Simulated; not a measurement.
# Angle-resolved view of the (111) face of rock-salt LuP (6-atom slab), part 2 of 4

Aim: the bands that angle-resolved photoemission would see on the (111) face of rock-salt LuP (6-atom slab), and the vacuum level.

DFT, PBEsol, plane-wave PAW, default files, scalar-relativistic (the session's first sound run).

So far. Step 2 (The crystal that the slab is cut from): The run ends at a pressure of -3.63 GPa.

## 4. Bands by layer

The main run: bands along the zone's path, each state's share in the top and middle regions, the DOS and the planar potential.

Input file input.yaml:

```yaml
crystal:
  lattice:
    - [3.9058563104, 0.0, 0.0]
    - [1.9529281552, 3.3825707883, 0.0]
    - [0.0, 0.0, 21.9727958075]
  atoms:
    - { symbol: Lu, position: [0.0, 0.0, 0.6679761266] }
    - { symbol: P, position: [0.6666666667, 0.6666666667, 0.6049464356] }
    - { symbol: Lu, position: [0.3333333333, 0.3333333333, 0.5302325435] }
    - { symbol: P, position: [0.0, 0.0, 0.4636187829] }
    - { symbol: Lu, position: [0.6666666667, 0.6666666667, 0.391145453] }
    - { symbol: P, position: [0.3333333333, 0.3333333333, 0.318575754] }
kpoints:
  mp_grid: { grid: [12, 12, 1] }
scf:
  occupations: { method: fermi_dirac, width: 0.05 }
  n_extra_bands: 9
hamiltonian:
  xc: pbesol
  pseudopotentials: { kind: paw }
output:
  forces: true
  write_potential: true
  volumetric_format: []
  efg: { contact_densities: true }
  dos:
    projected: true
    de: 0.05
    e_range: [-30, 12]
    method: { smearing: { sigma: 0.15, scheme: gaussian } }
  eigenstates:
    kpoints:
      - [-0.33333333, 0.33333333, 0.0]
      - [-0.36666667, 0.31666667, 0.0]
      - [-0.4, 0.3, 0.0]
      - [-0.43333333, 0.28333333, 0.0]
      - [-0.46666667, 0.26666667, 0.0]
      - [0.5, 0.25, 0.0]
      # [... 40 more points ...]
      - [-0.36666667, 0.26666667, 0.0]
      - [-0.35, 0.3, 0.0]
    e_range: [-8.0, 4.0]
    unfold:
      supercell_matrix: [[1, 0, 0], [0, 1, 0], [0, 0, 1]]
      layers:
        axis: 3
        edges: [0.136532, 0.427382, 0.427482, 0.567489, 0.567589, 0.850019]
efield:
  axis: 3
  dipole_correction: true
```

Started as:

```
$ dft run input.yaml --threads 4 --pin off --max-ram 12288MiB --backend cpu --events-out ev --progress --plain --runs-dir out
```

Numbers of over 12 decimals in the logs are rounded to 6 here.

The log of the run:

```text
Lu: projections on atomic orbitals take those of the free atom [Kr 4d10] 4f14 5s2 5p6 5d1 6s2, of charge +0.00 (hamiltonian.pseudopotentials.projection_atoms); the dataset's partial waves leave at most 5.1e-5 of an orbital's norm unspanned inside its sphere
[...]
Lu: output.efg is read without spin–orbit coupling, which moves field gradients at and beside such atoms by some per cent and up to a factor of two; PAW files take it under magnetization.noncollinear and magnetization.spin_orbit
[...]
Crystal: 6 atoms, lattice volume = 290.301 Å³
Basis set: ecut = 420 eV, 5761 PW (Γ), exchange–correlation on 54×54×300 points (8 copies of the dense FFT grid, shifted against one another)
Bands: 54, of which v1, the nominal top of the filled ones, is band 45 counted from 1 (44 counted from 0)
Symmetry: 6 space group operations
[...]
k-points: 19 of 144 (time reversal used)
[...]
SCF iter   1: F=—  HF=-46059.368476 eV  |F-HF|=—  |Δ(HF+E_count)|=         —  Δρ=3.67e-3  dr2=1.40e-1  ethr=1.77e-3  p=0.192 e·Å  D=1.19e-1 V/Å  ΔV_dip=-2.62 eV  dr2_dipole=1.26e-2  V_vac-E_F(+/−)=3.71/6.33 eV  ⟨swp⟩=9.3  Hψ=5069  notcnv=0  defer=13
[...]
SCF iter  10: F=-46059.340974 eV  HF=-46059.340973 eV  |F-HF|=2.27e-8  |Δ(HF+E_count)|=   1.34e-7  Δρ=4.02e-6  dr2=8.24e-8  ethr=1.11e-10  p=0.161 e·Å  D=1.00e-1 V/Å  ΔV_dip=-2.21 eV  dr2_dipole=6.35e-10  V_vac-E_F(+/−)=3.99/6.20 eV  ⟨swp⟩=21.2  Hψ=11465  notcnv=0
[...]
SCF 1 converged in 10 iterations: F = -46059.340974 eV  dr2 = 8.24e-8
[...]
efield: sawtooth ramp at fractional position 0.9433 (kept from the solve that this one continues, or follows in the run), width 0.1000; the density the first Hamiltonian is built on has a dipole p = 0.161 e·Å; the dipole correction subtracts the counter field D = 1.00e-1 V/Å, which shifts the + side's vacuum level by -2.21 eV against the − side's; the planar-averaged density in the ramp window peaks in size at 4.0e-5 e/Å³
[...]
SCF converged after 10 iterations
Free energy (F): -46059.340974 eV
[...]
Internal energy: -46059.288352 eV  (E = F + TS)
E sigma→0 (E₀):  -46059.314663 eV
Entropy (-TS):   -0.052622 eV (-8.770 meV/atom)
Fermi energy:    2.721406 eV
Dipole field:    D = 0.100383 V/Å  (p = 0.161045 e·Å, saw-weighted, corrected)
Work function:   Φ+ = 3.9925 eV   Φ− = 6.1989 eV
[...]
--- Forces (eV/Å), atoms counted from 1 ---
  atom   1  Lu     0.00000000     0.00000000     0.01535944
  atom   2  P     -0.00000000     0.00000000     0.00956279
  atom   3  Lu     0.00000000     0.00000000    -0.02100685
  atom   4  P     -0.00000000    -0.00000000     0.00853961
  atom   5  Lu     0.00000000     0.00000000    -0.61369599
  atom   6  P     -0.00000000     0.00000000     0.60114480
  max |Σ_I F_I| component: 9.62e-5 eV/Å
--- PAW observables at the nuclei: V_zz in 10²¹ V/m², potentials from the cell's mean, atoms counted from 1 ---
  atom   1  Lu V_zz =    +9.681674   η = 0.0000   by run symmetry: allowed
            electrostatic potential = -13856.826546 V   contact ρ = 6956047.836383 e/Å³
  atom   2  P  V_zz =    +0.446675   η = 0.0000   by run symmetry: allowed
            electrostatic potential = -1489.278238 V   contact ρ = 15961.164669 e/Å³
  atom   3  Lu V_zz =    +2.256403   η = 0.0000   by run symmetry: allowed
            electrostatic potential = -13857.844857 V   contact ρ = 6956002.258955 e/Å³
  atom   4  P  V_zz =    +1.233583   η = 0.0000   by run symmetry: allowed
            electrostatic potential = -1489.767000 V   contact ρ = 15961.340042 e/Å³
  atom   5  Lu V_zz =    +0.994031   η = 0.0000   by run symmetry: allowed
            electrostatic potential = -13858.371806 V   contact ρ = 6956027.847956 e/Å³
  atom   6  P  V_zz =    -1.499271   η = 0.0000   by run symmetry: allowed
            electrostatic potential = -1489.564335 V   contact ρ = 15970.008118 e/Å³
--- Band table (eV; the first three rows and the last of 19) ---
  k-point 0: bands = [... 41 lower, 1.3446, 1.9647, 2.7561, 3.1737, 3.1737, 4.0482, 4.0482, 4.3925, ... 5 higher]
  k-point 1: bands = [... 41 lower, 1.3125, 2.1051, 2.5183, 3.1027, 3.1226, 3.8706, 4.0776, 4.3015, ... 5 higher]
  k-point 2: bands = [... 41 lower, 1.2226, 1.9103, 2.3455, 2.8500, 2.9965, 3.4815, 4.1943, 4.2975, ... 5 higher]
  k-point 18: bands = [... 41 lower, 0.4442, 1.1748, 1.5760, 2.3468, 2.9572, 3.5998, 4.7053, 5.2083, ... 5 higher]
```

Elapsed: 15 s, on 4 threads of Intel Xeon 6975P-C (Granite Rapids), shared host; peak memory 1.1 GiB.

This step gave:

```yaml
fermi_energy: 2.721 eV
zero_of_energy: Fermi level
share_of_occupied_states_in_no_projected_shell: 0.0029 of the occupied states in the window
dos_at_the_fermi_level: 6.478 states/eV/cell
work_function_upper_face: 3.991 eV
```

A(k,E), total over k along the path and E. Zero: Fermi level.

Values in eV⁻¹, 12 rows by 16 columns, each cell a mean:
```
3.0 2.6 2.0 2.2 2.2 2.4 3.3 2.8 2.0 2.1 2.0 1.1 0.7 1.4 2.3 2.9
0.5 0.6 1.2 1.2 1.8 2.8 3.2 3.1 2.4 1.6 1.2 1.3 1.7 1.0 0.3 0.5
1.9 1.6 1.4 1.4 2.2 2.6 2.5 2.4 2.7 2.1 1.7 1.7 2.0 1.9 1.9 1.9
1.4 2.1 3.0 3.1 2.5 2.2 1.8 2.1 2.2 2.4 2.4 2.0 1.6 2.0 1.8 1.4
2.0 1.8 1.3 1.3 1.6 1.5 2.4 1.9 1.6 2.0 2.0 1.8 1.5 1.1 1.6 2.0
1.5 1.5 2.2 2.4 2.5 2.5 1.4 2.0 2.6 2.3 2.4 2.3 2.4 2.3 1.7 1.5
2.5 2.9 2.6 2.3 2.0 2.0 2.4 2.2 1.8 1.8 1.9 2.6 3.0 3.1 3.0 2.5
8.9 8.3 8.1 8.3 7.5 6.7 6.6 6.6 7.1 7.9 8.0 7.8 7.8 7.8 8.2 8.8
9.8 9.9 9.6 9.4 9.8 9.7 9.7 9.7 9.8 9.7 9.8 9.7 9.2 9.5 9.8 9.8
7.5 7.5 7.5 7.5 7.5 7.5 7.6 7.5 7.5 7.5 7.5 7.7 8.2 7.9 7.5 7.5
0.6 0.6 0.6 0.6 0.6 0.6 0.6 0.6 0.6 0.6 0.6 0.6 0.6 0.6 0.6 0.6
0.1 0.1 0.1 0.1 0.1 0.1 0.1 0.1 0.1 0.1 0.1 0.1 0.1 0.1 0.1 0.1
```
Columns: k along the path (Å⁻¹) from 0 to 2.54; rows upwards: E (eV) from -7.7 to 2.65.

A(k,E), top over k along the path and E. Zero: Fermi level.

Ten even steps from '0' (0.1 eV⁻¹) to '9' (11.2 eV⁻¹), each cell a mean:
```
111111100111111100010000000111
111000010000000001111111111111
000011000111111221100000000000
100000000110001000000000000001
001111110000000000000001111100
111110000000000000001111011111
000000000000000111110000000000
000000000000000000000000000000
000000000000000000000000000000
000000000000000000000000000000
000000001111011111110000000000
111001110001110000000111111111
000110000000000000000000001000
000000010000000000000000000010
110001100000000000000000000001
001000000000000000000000000010
000000000001110000000111111000
999999999999999999999999999999
111111111111111111111111111111
000000000000000000000000000000
000000000000000000000000000000
000000000000000000000000000000
```
Columns: k along the path (Å⁻¹) from 0 to 2.54; rows upwards: E (eV) from -7.7 to 2.65.

A(k,E), middle over k along the path and E. Zero: Fermi level.

Ten even steps from '0' (0.0 eV⁻¹) to '9' (11.9 eV⁻¹), each cell a mean:
```
000000000111111000000000000000
000000000000000000000000000000
000000000001110000000000000000
000000000000000000000000000000
000000000000000000000000000000
000000000000000000000000000000
000000000000000000000000000000
000000000000000000000000000000
000000000001110000000000000000
000000110000000000001111100000
000111000000000010000000011000
111100000000100000000011111111
000000000000000000000000000000
111000000000000000000000000111
111111111000000011111111111111
999999999999999999999999999999
011111111111111111111111111110
000000000000000000000000000000
000000000000000000000000000000
000000000000000000000000000000
000000000000000000000000000000
000000000000000000000000000000
```
Columns: k along the path (Å⁻¹) from 0 to 2.54; rows upwards: E (eV) from -7.7 to 2.65.

A(k,E), bottom over k along the path and E. Zero: Fermi level.

Ten even steps from '0' (0.0 eV⁻¹) to '9' (11.6 eV⁻¹), each cell a mean:
```
000000000001110000000000000000
000000000000000000000000000000
000000000000000000000000000000
000000000000000000000000000000
000000000011111100000000000000
000000111110000111111111100000
111122110000000000000000011111
011100001000000010000111111110
111111100000000000110000000011
000000000000000000000011100000
000000000000000000000000000000
000000000000000000000000000000
000000000000000000000000000000
111111111111111111111111111111
999999999999999999999999999999
000000000000000000000000000000
000000000000000000000000000000
000000000000000000000000000000
000000000000000000000000000000
000000000000000000000000000000
000000000000000000000000000000
000000000000000000000000000000
```
Columns: k along the path (Å⁻¹) from 0 to 2.54; rows upwards: E (eV) from -7.7 to 2.65.

Peaks of A(k,E) at the labelled points: for each region the eleven nearest the zero at most, each over 6 % of that point's highest, and the highest may be left out; weight and spread sum the levels within three half widths or 0.3 eV, so near peaks share levels. Peaks of the spectral function, the first 40 of 91 rows:

| point | weight on | E (eV) | A (1/eV) | weight near the peak | rms spread of levels (eV) |
| --- | --- | --- | --- | --- | --- |
| K | total | -2.96 | 4.985 | 2 | 0.093 |
| K | total | -2.78 | 4.943 | 2 | 0.093 |
| K | total | -2.28 | 4.336 | 1 | 0 |
| K | total | -1.54 | 4.291 | 1 | 0 |
| K | total | -1.14 | 4.27 | 1 | 0 |
| K | total | -0.38 | 4.17 | 1 | 0 |
| K | total | 0.24 | 4.177 | 1 | 0 |
| K | total | 0.88 | 4.142 | 1 | 0 |
| K | total | 1.98 | 4.251 | 1 | 0 |
| K | total | 2.48 | 8.069 | 2 | 0.002 |
| K | top | -5.7 | 25.75 | 6.994 | 0.022 |
| K | top | -4.34 | 2.228 | 0.597 | 0.089 |
| K | top | -4.04 | 3.335 | 0.861 | 0.035 |
| K | top | -2.78 | 2.791 | 0.905 | 0.084 |
| K | top | 0.24 | 3.963 | 0.979 | 0 |
| K | top | 0.88 | 3.539 | 0.865 | 0 |
| K | top | 1.98 | 2.859 | 0.679 | 0 |
| K | top | 2.48 | 4.999 | 1.241 | 0.002 |
| K | middle | -4.68 | 23.89 | 6.776 | 0.035 |
| K | middle | -3.64 | 3.189 | 0.734 | 0 |
| K | middle | -2.96 | 2.641 | 0.897 | 0.089 |
| K | middle | -2.8 | 1.747 | 0.897 | 0.089 |
| K | middle | -2.28 | 1.978 | 0.468 | 0 |
| K | middle | 2.5 | 2.521 | 0.625 | 0.001 |
| K | bottom | -4.14 | 25.4 | 6.902 | 0.035 |
| K | bottom | -3.66 | 1.571 | 0.211 | 0 |
| K | bottom | -2.28 | 2.04 | 0.481 | 0 |
| K | bottom | -1.54 | 3.403 | 0.808 | 0 |
| K | bottom | -1.14 | 3.652 | 0.873 | 0 |
| K | bottom | -0.38 | 3.785 | 0.937 | 0 |
| Γ | total | -4.14 | 25.92 | 7 | 0.027 |
| Γ | total | -2.88 | 4.577 | 1 | 0 |
| Γ | total | -2.54 | 8.342 | 2 | 0 |
| Γ | total | -1.38 | 8.155 | 2 | 0 |
| Γ | total | -0.76 | 4.263 | 1 | 0 |
| Γ | total | 0.04 | 4.409 | 1 | 0 |
| Γ | total | 0.46 | 8.193 | 2 | 0 |
| Γ | total | 1.32 | 8.287 | 2 | 0 |
| Γ | total | 1.66 | 4.547 | 1 | 0 |
| Γ | total | 2.56 | 9.89 | 5 | 0.162 |

The DOS has structure finer than the step of the table below, so its rows give means over 2 eV, whole bins alone (the curve runs from -29.7 to 2.42 eV). Peaks (eV: height): total -26.6: 20.4, -5.7: 47.1, -4.7: 48.6, -4.2: 48.8; Lu 4f -5.7: 46.8, -4.7: 46.5, -4.2: 46.7; P 3p -3.9: 3.06, -2.5: 4.40, -1.6: 3.41, 0.1: 2.77; Lu 5d -2.5: 2.20, -1.6: 1.64, 0.1: 3.26, 1.5: 2.73; P 3s -10.2: 2.67, -9.7: 2.22, -8.4: 2.77.

* holds the states left over by the projection beside any projected weight of its own. Table of DOS by E, zero at the Fermi level; means over each step; 7 of 8 lines; values in states/eV/cell:

| E (eV) | total | Lu 4f | P 3p | Lu 5d | P 3s | Lu 6s | Lu 6p* |
| --- | --- | --- | --- | --- | --- | --- | --- |
| -28 | 3.00 | 0 | 0.0222 | 0.00873 | 0.00546 | 0.00306 | 0 |
| -26 | 6.00 | 0 | 0.0646 | 0.0193 | 0.0138 | 0.00658 | 0 |
| -24 | 0 | 0 | 0 | 0 | 0 | 0 | 0 |
| -22 | 0 | 0 | 0 | 0 | 0 | 0 | 0 |
| -20 | 0 | 0 | 0 | 0 | 0 | 0 | 0 |
| -18 | 0 | 0 | 0 | 0 | 0 | 0 | 0 |
| -16 | 0 | 0 | 0 | 0 | 0 | 0 | 0 |
| -14 | 0 | 0 | 0 | 0 | 0 | 0 | 0 |
| -12 | 0.141 | 3.5e-4 | 0.00164 | 0.00589 | 0.0750 | 0.0564 | 0.00179 |
| -10 | 1.87 | 0.00903 | 0.0213 | 0.402 | 1.20 | 0.203 | 0.0336 |
| -8 | 0.988 | 0.00380 | 0.0155 | 0.140 | 0.765 | 0.0542 | 0.00871 |
| -6 | 7.22 | 7.02 | 0.119 | 0.0539 | 0.00489 | 0.0281 | 0.00341 |
| -4 | 16.5 | 13.9 | 1.59 | 0.655 | 0.0663 | 0.268 | 0.0540 |
| -2 | 4.17 | 0.0640 | 2.64 | 1.27 | 0.0378 | 0.0767 | 0.0820 |
| 0 | 4.03 | 0.0141 | 1.73 | 1.80 | 0.0676 | 0.269 | 0.151 |

Simulated valence spectra by photon energy, shown to 13 eV, since a deeper line would dwarf them at some energies; the 100 % can be that line's tail at the edge; this run's widths, added to any smearing of the DOS itself: Gaussian 0.35 eV, Lorentzian 0.1 eV. The intensity by binding energy, zero at the Fermi level; values in % of the maximum within 13 eV:

| binding energy (eV) | 21.2 eV | 150 eV | 900 eV | 1486.7 eV | 5950 eV |
| --- | --- | --- | --- | --- | --- |
| -1 | 0.934 | 0.0437 | 0.0628 | 0.0730 | 0.157 |
| 0 | 50.6 | 0.285 | 0.409 | 0.702 | 4.32 |
| 1 | 27.5 | 0.270 | 0.361 | 0.555 | 2.73 |
| 2 | 48.1 | 0.801 | 0.739 | 1.03 | 4.06 |
| 3 | 75.6 | 1.68 | 1.55 | 1.99 | 6.24 |
| 4 | 54.9 | 14.3 | 38.7 | 45.6 | 62.8 |
| 5 | 36.9 | 16.5 | 26.4 | 28.6 | 34.5 |
| 6 | 22.4 | 40.1 | 40.2 | 40.2 | 40.3 |
| 7 | 0.787 | 0.676 | 0.758 | 0.783 | 0.920 |
| 8 | 3.01 | 0.279 | 0.382 | 0.506 | 2.47 |
| 9 | 3.03 | 0.197 | 0.275 | 0.404 | 2.56 |
| 10 | 28.5 | 0.898 | 0.836 | 1.39 | 10.1 |
| 11 | 4.72 | 0.335 | 0.271 | 0.422 | 3.09 |
| 12 | - | 0.0422 | 0.0502 | 0.0593 | 0.192 |

Maxima picked by a test of local sharpness, so broad peaks and shoulders can be missing; peaks within 0.45 eV of a curve's cut are left out. Valence peaks, by row:

| photon energy (eV) | binding energy (eV) | height (% of the maximum within 13 eV) | main shell | its share (%) |
| --- | --- | --- | --- | --- |
| 21.2 | 10.2 | 34.4 | Lu 5d | 88.34 |
| 21.2 | 8.4 | 9.345 | Lu 5d | 83.16 |
| 21.2 | 5.7 | 54.79 | Lu 4f | 92.05 |
| 21.2 | 4.65 | 61.32 | Lu 4f | 46.45 |
| 21.2 | 4 | 55.13 | Lu 5d | 49.64 |
| 21.2 | 2.55 | 100 | Lu 5d | 73.1 |
| 21.2 | 1.65 | 51.69 | Lu 5d | 76.14 |
| 21.2 | 0.2 | 70.58 | Lu 5d | 89.43 |
| 150 | 5.7 | 100 | Lu 4f | 99.91 |
| 150 | 4.65 | 40.76 | Lu 4f | 98.7 |
| 900 | 27.65 | 7.776 | Lu 5p | 99.66 |
| 900 | 26.55 | 5.662 | Lu 5p | 99.46 |
| 900 | 5.7 | 100 | Lu 4f | 99.97 |
| 900 | 4.65 | 70.99 | Lu 4f | 99.66 |
| 900 | 4.2 | 52.74 | Lu 4f | 99.51 |
| 1487 | 27.65 | 18.12 | Lu 5p | 99.78 |
| 1487 | 26.55 | 14.37 | Lu 5p | 99.68 |
| 1487 | 26.05 | 11.19 | Lu 5p | 99.71 |
| 1487 | 5.7 | 100 | Lu 4f | 99.94 |
| 1487 | 4.65 | 77.53 | Lu 4f | 99.49 |
| 1487 | 4.2 | 61.64 | Lu 4f | 99.31 |
| 5950 | 27.65 | 280.6 | Lu 5p | 99.92 |
| 5950 | 26.55 | 258.5 | Lu 5p | 99.89 |
| 5950 | 26.05 | 228.6 | Lu 5p | 99.91 |
| 5950 | 10.2 | 11.23 | P 3s | 73.34 |
| 5950 | 8.45 | 7.859 | P 3s | 81.03 |
| 5950 | 5.7 | 100 | Lu 4f | 99.64 |
| 5950 | 4.65 | 92.16 | Lu 4f | 97.15 |
| 5950 | 4.2 | 82.78 | Lu 4f | 96.65 |
| 5950 | 2.55 | 6.927 | Lu 5d | 73.48 |
| 5950 | 1.65 | 4.361 | Lu 5d | 76.5 |
| 5950 | 0.25 | 6.413 | Lu 5d | 63.8 |

The planar mean, electrostatic potential oscillates, so the rows of the table below give means over windows of 1 Å about each position, cut where the curve ends. Its maxima inside the range that stand out by 2 % of the span (Å: eV): 1.0: 6.20, 7.6: -3.35, 9.5: -3.87, 10.8: -5.54, 12.6: -3.89, 13.9: -7.27. Its minima: 7.0: -6.13, 8.6: -11.9, 10.3: -7.78, 11.7: -12.4, 13.3: -8.52, 14.6: -13.4.

From the Fermi level. Table of planar mean, electrostatic potential by z; means over each step:

z (Å), planar mean, electrostatic potential (eV) and a bar from the least value:
```
        0        5.5 #############################
        1        6.1 ##############################
        2        6.2 ##############################
        3        6.2 ##############################
        4        6.2 ##############################
        5        6.1 ##############################
        6        3.6 #########################
        7       -4.7 ##########
        8       -6.5 ######
        9       -8.3 ###
       10       -6.4 ######
       11       -7.7 ####
       12       -9.2 #
       13       -6.6 ######
       14       -8.9 ##
       15       -9.9 
       16        0.6 ####################
       17        3.4 #########################
       18        3.9 ##########################
       19        4.0 ##########################
       20        4.0 ##########################
       21        4.3 ##########################
```

The intensity has structure finer than the step of the table below, so its rows give means over 2 eV, whole bins alone (the curve runs from -29.7 to 1.43 eV). Peaks (eV: height): P K-beta -2.6: 99.9; P K-beta, E along x -2.5: 100; P K-beta, E along y -2.5: 100; P K-beta, E along z -2.7: 101, -0.6: 84.2; P L2,3 -10.1: 99.5, -8.5: 96.8.

Shapes are the site's partial DOS without matrix elements, which overweights lines from ligand s bands. Table of intensity by emission energy less the core level's binding energy, zero at the Fermi level; means over each step; values in % of the unpolarised maximum:

| emission energy less the core level's binding energy (eV) | P K-beta | P K-beta, E along x | P K-beta, E along y | P K-beta, E along z | P L2,3 |
| --- | --- | --- | --- | --- | --- |
| -28 | 0.970 | 1.03 | 1.03 | 0.853 | 0.310 |
| -26 | 1.91 | 1.93 | 1.93 | 1.85 | 0.687 |
| -24 | 0.181 | 0.183 | 0.183 | 0.175 | 0.00771 |
| -22 | 0.114 | 0.115 | 0.115 | 0.112 | 0.00802 |
| -20 | 0.122 | 0.122 | 0.122 | 0.120 | 0.0109 |
| -18 | 0.148 | 0.148 | 0.148 | 0.146 | 0.0167 |
| -16 | 0.193 | 0.194 | 0.194 | 0.190 | 0.0293 |
| -14 | 0.272 | 0.273 | 0.273 | 0.267 | 0.0682 |
| -12 | 0.508 | 0.518 | 0.518 | 0.486 | 4.53 |
| -10 | 1.34 | 1.35 | 1.35 | 1.32 | 62.9 |
| -8 | 1.83 | 1.77 | 1.77 | 1.93 | 37.7 |
| -6 | 9.33 | 9.98 | 9.98 | 8.03 | 0.467 |
| -4 | 54.1 | 54.0 | 54.0 | 54.5 | 3.30 |
| -2 | 82.6 | 86.3 | 86.3 | 75.1 | 2.16 |
| 0 | 36.6 | 31.9 | 31.9 | 44.4 | 2.46 |

Window up to 2.4 eV. Shell moments, by row:

| element | shell | occupied states an atom | centre of occupied part (eV) | rms width of occupied part (eV) | centre up to the window's top (eV) | rms width up to the window's top (eV) |
| --- | --- | --- | --- | --- | --- | --- |
| Lu | 6s | 0.5896 | -5.553 | 4.508 | -3.856 | 4.969 |
| Lu | 5p | 5.903 | -26.75 | 0.6854 | -26.75 | 0.6854 |
| Lu | 6p* | 0.1653 | -3.473 | 3.244 | -1.052 | 3.394 |
| Lu | 5d | 2.177 | -3.638 | 3.749 | -1.336 | 3.736 |
| Lu | 4f | 13.99 | -4.835 | 0.6941 | -4.832 | 0.7057 |
| P | 3s | 1.48 | -9.151 | 2.625 | -8.93 | 3.006 |
| P | 3p | 3.711 | -2.821 | 3.345 | -2.305 | 3.357 |

Shapes are the site's partial DOS without matrix elements, which overweights lines from ligand s bands. Emission peaks, by row:

| line | energy (eV) | height (%) |
| --- | --- | --- |
| P K-beta | -2.55 | 100 |
| P K-beta | -0.6 | 62.09 |
| P K-beta, E along x | -2.5 | 100.1 |
| P K-beta, E along y | -2.5 | 100.1 |
| P K-beta, E along z | -2.7 | 101.6 |
| P K-beta, E along z | -0.6 | 84.35 |
| P L2,3 | -10.15 | 100 |
| P L2,3 | -8.45 | 97.49 |
| P L2,3 | -0.45 | 6.136 |

Recipe: projected DOS times atomic cross section and asymmetry factor (linear light, 0° from the polarisation), occupied states only, Fermi edge at 20 K, a Lorentzian width of 0.1 eV growing by 0 eV per eV of binding energy, and a resolution of 0.35 eV. Each atom is damped by exp[−depth/(λ cos θ)], θ = 60° from the normal, λ from the universal curve. Curves are cut 10 eV under the photon energy, above any shell that the free atom's threshold puts out of reach, or at the lower edge of the window: 11.2 eV at 21.2 eV, 29.7 eV at 150 eV, 29.7 eV at 900 eV, 29.7 eV at 1486.7 eV and 29.7 eV at 5950 eV. A star in tables and legends marks shells that hold the states left over by the projection (0.3 % of the filled ones), a stand-in for orbitals that the files don't project on. Matrix elements of the solid and inelastic losses aren't modelled, nor non-dipole terms, which matter above 3 keV.

(Part 2 of 4 ends here.)

[Logs are printed without paths, hosts, clocks, repeated set-up lines and the standing remarks that a program may print on its own settings, such as how far it seeks lower states.]

[Hosts, paths, dates, database ids (printed as entryN), source tags and the programs' standing remarks are cut or masked in the printed files.]

[Maps of the electrostatic potential energy from the program leave out the sawtooth potential of an applied field or a dipole correction, so their vacuum need not be flat; work functions include it.]
